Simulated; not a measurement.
# Charge state 0 of In_Al in AlN (P6_3mc), part 2 of 2

Wanted: the geometry of In_Al at charge 0 in AlN (P6_3mc), and the states that it brings. We take a cell of 72 host atoms with 1 Al taken out and 1 In put in.

Plane-wave PAW DFT, r2SCAN; relaxation and single points of a defect supercell.

So far: Starting point; Geometry, r2SCAN.

### Step 3. Single point

Level of this step: plane-wave PAW DFT, r2SCAN; single point of a neutral defect supercell on the structure relaxed with r2SCAN; PAW set soft_1.

The relaxed structure is kept and the sampling changed to a 2×2×2 shifted mesh. This run also reports how far each state near the gap is spread.

The sampling is now a 2×2×2 shifted mesh.

File q0.point/input.yaml:

```yaml
crystal:
  checkpoint: "../q0.relax.run"
  host: checkpoint
basis:
  ecutwfc: 500
  xc_grid: 2
hamiltonian:
  xc: r2scan
  pseudopotentials: { kind: paw, paw: { folder: soft_1 } }
kpoints:
  mp_grid: { grid: [2, 2, 2], shift: [0.5, 0.5, 0.5] }
scf:
  occupations: { method: fermi_dirac, width: 0.01 }
  max_iter: 60
output:
  forces: true
  eigenvalues: true
  charged_corrections:
    epsilon: [4.49, 4.49, 4.72]
    static_epsilon: [8.15, 8.15, 9.65]
    defect_position: [0.444444, 0.555556, 0.499602]
  eigenstates: { localisation: true }
  populations: true
  band_densities: [{ bands: [v1, v1] }, { bands: [c1, c1] }]
  write_density: true
  write_potential: true
  volumetric_format: npy
checkpoint:
  read: "../q0.relax.run"
  write: "../q0.point.run"
  compress: false
  write_wavefunctions: false
  write_every: 100000
```

Started as:

```bash
$ dft run input.yaml --threads 4 --pin off --max-ram 7536MiB --backend cpu --events-out ev --progress --plain --runs-dir out
```

Numbers of over 12 decimals in the logs are rounded to 6 here.

The program printed:

```text
[...]
crystal.checkpoint: the structure is that of <dir>, a `relax` run, at its step 5: its result, under r2scan at a charge of 0 e; 72 atoms read, 0 with a starting moment; crystal.structure_sha256 for this input is
[...]
Crystal: 72 atoms, lattice volume = 748.907 Å³
Basis set: ecut = 500 eV, 18913 PW (Γ), exchange–correlation on 144×144×150 points (8 copies of the dense FFT grid, shifted against one another)
Bands: 221, of which v1, the nominal top of the filled ones, is band 149 counted from 1 (148 counted from 0)
Symmetry: 1 space group operations
[...]
k-points: 4 of 8 (time reversal used)
[...]
SCF iter   6: F=-38493.180263 eV  HF=-38493.180263 eV  |F-HF|=1.53e-8  |Δ(HF+E_count)|=   3.40e-7  Δρ=2.95e-6  dr2=4.62e-8  dr2_τ=4.96e-9  ethr=3.36e-11  ⟨swp⟩=8.8  Hψ=5673  notcnv=0
SCF 1 converged in 6 iterations: F = -38493.180263 eV  dr2 = 4.62e-8
[...]
SCF converged after 6 iterations
Free energy (F): -38493.180263 eV
[...]
Internal energy: -38493.180263 eV  (E = F + TS)
E sigma→0 (E₀):  -38493.180263 eV
Fermi energy:    9.706924 eV
[...]
--- Forces (eV/Å), atoms counted from 1 ---
  atom   1  Al     0.02450231    -0.01707144    -0.02245897
  atom   2  Al    -0.04459219     0.00598368    -0.02423029
  [... 6 atoms left out ...]
  atom   9  Al     0.02066754    -0.01761363    -0.00953935
  [... 1 atom left out ...]
  atom  11  N      0.02846473     0.05000652    -0.01440554
  [... 1 atom left out ...]
  atom  13  Al     0.03107732    -0.00942084    -0.01720441
  [... 20 atoms left out ...]
  atom  34  In     0.00879465    -0.00785124    -0.00182876
  atom  35  N      0.06545163    -0.03941094     0.01224964
  atom  36  N     -0.04331959     0.02875412     0.02396022
  [... 3 atoms left out ...]
  atom  40  N     -0.04576860     0.02927959     0.05517016
  atom  41  Al     0.02330598    -0.01366629    -0.01035599
  [... 1 atom left out ...]
  atom  43  N     -0.02909342    -0.04628318    -0.01109287
  [... 1 atom left out ...]
  atom  45  Al     0.02633584    -0.02059723    -0.02010494
  [... 27 atoms left out ...]
  max |Σ_I F_I| component: 1.97e-2 eV/Å
--- Band table (eV) ---
[...]
[... further k-points left out ...]
--- Löwdin populations: 72 sites ---
  site symbol       q [e]
     0     Al      1.8617
     1     Al      1.8644
  [... 6 atoms left out ...]
     8     Al      1.8603
  [... 1 atom left out ...]
    10      N      6.0413
  [... 1 atom left out ...]
    12     Al      1.8643
  [... 20 atoms left out ...]
    33     In     12.0019
    34      N      6.0417
    35      N      6.0610
  [... 3 atoms left out ...]
    39      N      6.0371
    40     Al      1.8602
  [... 1 atom left out ...]
    42      N      6.0413
  [... 1 atom left out ...]
    44     Al      1.8643
  [... 27 atoms left out ...]
  spilling = 0.008125 (of n_electrons = 298.000000)
--- Band densities, each state counted as filled ---
  window                                       electrons  max residual (eV)  cut levels
  bands: [v1, v1]                               2.000000             1.8e-9           0
  bands: [c1, c1]                               2.000000             1.2e-4           0
```

Wall time 66 s (4 threads of Arm Neoverse V2, shared host); peak memory 4 GiB; 4.3 min of CPU time.

Reading the cycles: dr2 is the Hartree energy of the density residual (eV), the measure of convergence; HF is the Harris–Foulkes estimate of the energy, which meets the free energy F at convergence.

Under r2SCAN at a 2×2×2 shifted mesh the largest force component on this structure is 0.07 eV/Å.

States next to the filling edge at the first k-point, on the run's own zero (eigenstates.tsv). The participation number counts the atoms that a state is spread over, of 72; bands count from 0.

| spin | band | energy (eV) | occupation | participation | largest share on | share |
| --- | --- | --- | --- | --- | --- | --- |
| both | 143 | 6.610 | 2.00 | 40.4 | N43 | 0.05 |
| both | 144 | 6.661 | 2.00 | 36.0 | N11 | 0.07 |
| both | 145 | 6.774 | 2.00 | 39.1 | N63 | 0.04 |
| both | 146 | 6.847 | 2.00 | 36.7 | N4 | 0.06 |
| both | 147 | 6.902 | 2.00 | 17.3 | N35 | 0.15 |
| both | 148 | 7.005 | 2.00 | 22.8 | N40 | 0.14 |
| both | 149 | 12.729 | 0.00 | 17.6 | In34 | 0.17 |
| both | 150 | 13.065 | 0.00 | 67.8 | In34 | 0.03 |
| both | 151 | 13.132 | 0.00 | 65.8 | Al29 | 0.02 |
| both | 152 | 13.335 | 0.00 | 65.4 | Al18 | 0.03 |
| both | 153 | 13.372 | 0.00 | 62.8 | In34 | 0.04 |

Under r2SCAN at the first k-point of a 2×2×2 shifted mesh, the highest filled state is spread over 23 of 72 atoms, and the lowest empty one, 5.72 eV above it, is spread over 18 of 72 atoms.

Valence electrons by atom (Löwdin), nearest atoms first, with the excess over far atoms of the same element, which can also hold differences between inequivalent host sites (the log counts sites from 0):

| atom | distance from the centre (Å) | electrons | excess |
| --- | --- | --- | --- |
| In34 | 0.00 | 12.002 | - |
| N35 | 2.08 | 6.042 | -0.030 |
| N43 | 2.08 | 6.041 | -0.030 |
| N11 | 2.08 | 6.041 | -0.030 |
| N40 | 2.11 | 6.037 | -0.034 |
| N36 | 3.06 | 6.061 | -0.010 |
| Al41 | 3.12 | 1.860 | -0.002 |
| Al9 | 3.12 | 1.860 | -0.001 |

Smooth density of the highest filled band in the ac plane at fractional y = 0.556, through the centre, with atoms of Al and N and In within 0.45 Å of it.

Values in Å⁻³, 13 rows by 16 columns, each cell a mean:
```
0.00 0.00 0.00 0.00 0.00 0.00 0.00 0.00 0.00 0.00 0.00 0.00 0.00 0.00 0.00 0.00
0.00 0.00 0.00 0.00 0.00 0.00 0.00 0.00 0.00 0.00 0.00 0.00 0.00 0.00 0.00 0.00
0.00 0.00 0.00 0.00 0.00 0.00 0.03 0.05 0.01 0.00 0.00 0.00 0.00 0.00 0.00 0.00
0.00 0.01 0.01 0.00 0.00 0.00 0.05 0.12 0.02 0.00 0.00 0.00 0.01 0.00 0.00 0.00
0.00 0.01 0.01 0.00 0.00 0.00 0.04 0.09 0.02 0.00 0.00 0.00 0.01 0.01 0.00 0.00
0.00 0.00 0.00 0.00 0.00 0.00 0.01 0.01 0.01 0.00 0.00 0.00 0.00 0.00 0.00 0.00
0.00 0.00 0.00 0.00 0.01 0.01 0.02 0.03 0.01 0.00 0.00 0.00 0.00 0.00 0.00 0.00
0.00 0.00 0.00 0.00 0.01 0.01 0.01 0.01 0.00 0.00 0.01 0.00 0.00 0.00 0.00 0.00
0.00 0.00 0.00 0.00 0.00 0.00 0.00 0.00 0.00 0.00 0.00 0.00 0.00 0.00 0.00 0.00
0.00 0.01 0.01 0.00 0.00 0.00 0.01 0.01 0.00 0.00 0.00 0.00 0.01 0.01 0.00 0.00
0.00 0.02 0.02 0.00 0.00 0.00 0.01 0.02 0.01 0.00 0.00 0.01 0.03 0.01 0.00 0.00
0.00 0.01 0.01 0.00 0.00 0.00 0.00 0.01 0.00 0.00 0.00 0.00 0.01 0.01 0.00 0.00
0.00 0.00 0.00 0.00 0.00 0.00 0.00 0.00 0.00 0.00 0.00 0.00 0.00 0.00 0.00 0.00
```
Columns run along a (9.3 Å), rows up along c (10.0 Å). Atoms in or near the plane, at fractional coordinates: Al at (0.11, 0.50), N at (0.11, 0.19), Al at (0.11, 0.00), N at (0.11, 0.69), In at (0.44, 0.50), N at (0.44, 0.19), Al at (0.44, 0.00), N at (0.44, 0.71), Al at (0.78, 0.50), N at (0.78, 0.19), Al at (0.78, 0.00), N at (0.78, 0.69).

Smooth density of the lowest empty band in the ac plane at fractional y = 0.556, through the centre, with atoms of Al and N and In within 0.45 Å of it.

Ten steps, logarithmic in the rise over the least value, from '_' (-0.02 Å⁻³) to '@' (0.29 Å⁻³), each cell a mean:
```
====================================================
====================================================
====================++++++++========================
==================++++++++++========================
==================++++++++++++======================
======================++++==========================
====++++++==========**####++==========++++==========
====++**++==========##@@@@**==========++++++========
======++======++++==++##**++==++========++==========
============++++++++++++++++++++++==================
============++++******++++******++++================
==============++++**++__::++**++====================
==================++++====++++======================
==================++++****++========================
====================++++++++========================
======================++++==========================
====================================================
====================================================
====++++++============++++============++++==========
======++==============================++++==========
====================================================
====================================================
====================================================
====================================================
```
Columns run along a (9.3 Å), rows up along c (10.0 Å). Atoms in or near the plane, at fractional coordinates: Al at (0.11, 0.50), N at (0.11, 0.19), Al at (0.11, 0.00), N at (0.11, 0.69), In at (0.44, 0.50), N at (0.44, 0.19), Al at (0.44, 0.00), N at (0.44, 0.71), Al at (0.78, 0.50), N at (0.78, 0.19), Al at (0.78, 0.00), N at (0.78, 0.69).

Electrostatic potential energy in the ac plane at fractional y = 0.556, through the centre, with atoms of Al and N and In within 0.45 Å of it. With pseudopotentials it is smooth inside the atoms' cores, unlike the true potential.

Ten even steps from '_' (-35 eV) to '@' (11 eV), each cell a mean:
```
##**%%@@####@@@@@@####@@%%**##@@@@%%**##@@%%**%%@@@@
@@##******%%@@@@@@%%******##@@@@@@@@%%******##@@@@@@
@@@@%%%%@@@@@@@@@@@@@@%%%%@@@@@@@@@@@@%%%%%%@@@@@@@@
@@@@@@@@@@@@@@@@@@@@@@@@@@@@@@@@@@@@@@@@@@@@@@@@@@@@
@@@@@@@@@@@@%%%%%%@@@@@@@@@@@@%%%%%%@@@@@@@@@@%%%%%%
%%@@####%%%%######%%**--==##%%####%%@@%%**%%@@%%####
%%**..__--%%%%##%%%%::____==%%%%##%%##::__::##%%####
@@++____::%%@@@@@@@@==....**@@@@@@@@##..__..##@@@@@@
@@%%====##@@@@@@@@@@%%####@@@@@@@@@@@@++--++@@@@@@@@
@@%%####%%@@@@@@@@%%##++**##@@@@@@@@@@%%####%%@@@@@@
%%**####**##@@@@%%**::..::--##@@@@@@##**##****%%@@@@
####@@@@##**@@@@%%==......::**@@@@%%**%%@@@@**%%@@@@
##**%%@@####@@@@%%++......::**@@@@%%**##@@%%**%%@@@@
@@##******%%@@@@@@##==----++%%@@@@@@%%******##@@@@@@
@@@@%%%%@@@@@@@@@@@@%%##%%%%@@@@@@@@@@@@%%%%@@@@@@@@
@@@@@@@@@@@@@@@@@@@@@@@@@@@@@@@@@@@@@@@@@@@@@@@@@@@@
@@@@@@@@@@@@%%%%%%@@@@@@@@@@@@%%%%@@@@@@@@@@@@%%%%%%
%%@@####%%@@####%%@@%%**##@@%%####%%@@%%##%%@@%%####
%%**..__==%%%%##%%%%==__..++%%####%%##--__::##%%####
@@++____::%%@@%%@@%%--____++@@@@%%@@##..__..##@@@@@@
@@%%==--##@@@@@@@@@@##==++%%@@@@@@@@@@++--++@@@@@@@@
@@%%####%%@@@@@@@@@@%%####%%@@@@@@@@@@######@@@@@@@@
%%**####**##@@@@@@##**####**%%@@@@@@##**##**##%%@@@@
##**@@@@##**@@@@@@**##@@@@**##@@@@%%**%%@@@@**%%@@@@
```
Columns run along a (9.3 Å; values clipped at the 3rd and 97th percentile), rows up along c (10.0 Å). Atoms in or near the plane, at fractional coordinates: Al at (0.11, 0.50), N at (0.11, 0.19), Al at (0.11, 0.00), N at (0.11, 0.69), In at (0.44, 0.50), N at (0.44, 0.19), Al at (0.44, 0.00), N at (0.44, 0.71), Al at (0.78, 0.50), N at (0.78, 0.19), Al at (0.78, 0.00), N at (0.78, 0.69).

From the caveats of place-levels on the r2SCAN run of this state at a 2×2×2 shifted mesh, each cut to its opening words:

- charge 0: its displacements don't fall off away from the defect: farther atoms stand 0.011 Å off the host's places

### Step 4. Summary of results

* charge: 0
* total moment: none, the run has no spin polarisation
* energy gained in the first finished relaxation of this state as set up: 4.53 eV, from the randomly displaced start
* largest displacement from the ideal sites: 0.21 Å
* neighbours of In34: N 2.08, N 2.08, N 2.08, N 2.11, N 3.06, Al 3.12, Al 3.12, Al 3.12, Al 3.12, Al 3.12, Al 3.13, Al 3.13, Al 3.13, Al 3.14 Å
* move of In34 off its site: 0.01 Å
* highest filled state at the first k-point: spread over 23 of 72 atoms
* lowest empty state at the first k-point: 5.72 eV above it, spread over 18 of 72 atoms

In words: At charge 0 the cell relaxes by 4.53 eV from its start (a figure that depends in part on that start) in its first finished relaxation; after the last one (r2SCAN) atoms stand up to 0.21 Å from the ideal sites; at the first k-point the highest filled state is spread over 23 of 72 atoms and the lowest empty one lies 5.72 eV above it. place-levels (r2SCAN) holds charge 0 at 0 μB, and puts (+1/0) at -0.03 eV (with band filling) and (0/−1) at 5.26 eV above the valence top, with a gap of 4.88 eV. The energy fell by 4.526 eV from the randomly displaced start; against the sites as typed, N40 ends farthest off, by 0.21 Å, once the mean shift is taken out. What this leaves open: r2SCAN makes the gap too small and tends to spread out bound carriers; spin–orbit coupling, which can matter with heavy atoms, is left out.

[Logs are printed without paths, hosts, clocks, repeated set-up lines and the standing remarks that a program may print on its own settings, such as how far it seeks lower states.]

[Hosts, paths, dates, database ids (printed as entryN), source tags and the programs' standing remarks are cut or masked in the printed files.]

[A defect's name tells the site on which it was built; relaxed atoms can leave that site.]

[For some hosts the program warned that the k-mesh of the response run may be too coarse for force constants and the static dielectric constant; such warnings are not shown here.]
